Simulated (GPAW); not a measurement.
# A resonance of the F K edge of CaF2 (Fluorite, Fm-3m) against bond length

The cell was scaled uniformly, with the atoms at fixed fractional places, and the F K spectrum of atom 2 (4 Ca at 2.37 Å (tetrahedral, site symmetry -43m) at V × 1) was computed each time (GPAW, PBE, full core hole (charged cell), 12-atom cell with 5.5 Å between holes, 5×5×5 k points, dipole transitions, Gaussian full width 0.9 eV up to 4 eV, rising linearly to 3.5 eV at 25 eV). One of the maxima over 12 eV that can be followed through the series is drawn at random; its energy counts from each run's own zero, the lowest empty level, and is refined by a parabola through three grid points.

| volume | nearest distance R (Å) | maximum (eV) |
| --- | --- | --- |
| V × 0.94 | 2.317 | ? |
| V × 0.97 | 2.341 | 18.19 |
| V × 1 | 2.365 | 17.91 |
| V × 1.03 | 2.389 | 17.63 |
| V × 1.06 | 2.412 | 17.37 |

Q: A scattering resonance should follow E = a + b/R². Fit this to the given rows and predict the maximum at V × 0.94.

With x = 1/R²: 0.18247, 0.17879, 0.17521 and 0.17189 Å⁻², mean 0.17709; the mean of E is 17.775 eV. Σ(x − x̄)(E − Ē) = 0.004841 and Σ(x − x̄)² = 6.241e-05, so b = 77.6 eV Å² and a = 17.775 − 77.6 × 0.17709 = 4.04 eV. The line passes the given rows within 0.00 eV. At R = 2.317 Å, x = 0.18627 and E = 18.49 eV. The run gives 18.48 eV: the extrapolation misses by +0.01 eV, against a total move of 1.11 eV over the series. The offset a shouldn't be read as the rule's energy origin: the zero itself moves with volume. Over so small a range of R any smooth trend fits this form. The holes are only 5.5 Å apart, so the shape is probably not converged with cell size; no larger cell was run here. The mesh is coarse (0.23 Å⁻¹ between points), so small maxima may be mesh ripples.

Measured cost of this study's runs, whether or not they are used above (GPAW, PBE, CaF2, cutoff 500 eV), all on 4 MPI ranks of Intel Xeon Platinum 8488C (Sapphire Rapids), shared host:

| run | atoms | k-mesh | spectrum's k-mesh | empty bands | core hole | wall time |
| --- | --- | --- | --- | --- | --- | --- |
| SCF | 3 | 8×8×8 | – | – | – | 5.2 s |
| core-level spectrum | 12 | 3×3×3 | 5×5×5 | 100 | FCH | 47 s |
| core-level spectrum | 12 | 3×3×3 | 5×5×5 | 94 | FCH | 40 s |
| core-level spectrum | 12 | 3×3×3 | 5×5×5 | 97 | FCH | 41 s |
| core-level spectrum | 12 | 3×3×3 | 5×5×5 | 103 | FCH | 48 s |
| core-level spectrum | 12 | 3×3×3 | 5×5×5 | 106 | FCH | 48 s |

[Hosts, paths, dates, database ids (printed as entryN), source tags and the programs' standing remarks are cut or masked in the printed files.]

[Lists of maxima count a maximum above −3 eV only where it reaches 4 % of the highest in the window and stands out from its surroundings by 2 % of it (1.5 % where it reaches 55 %); shoulders and weaker maxima are passed over, and of the rest the first, up to two pre-edge ones and the few strongest are named.]
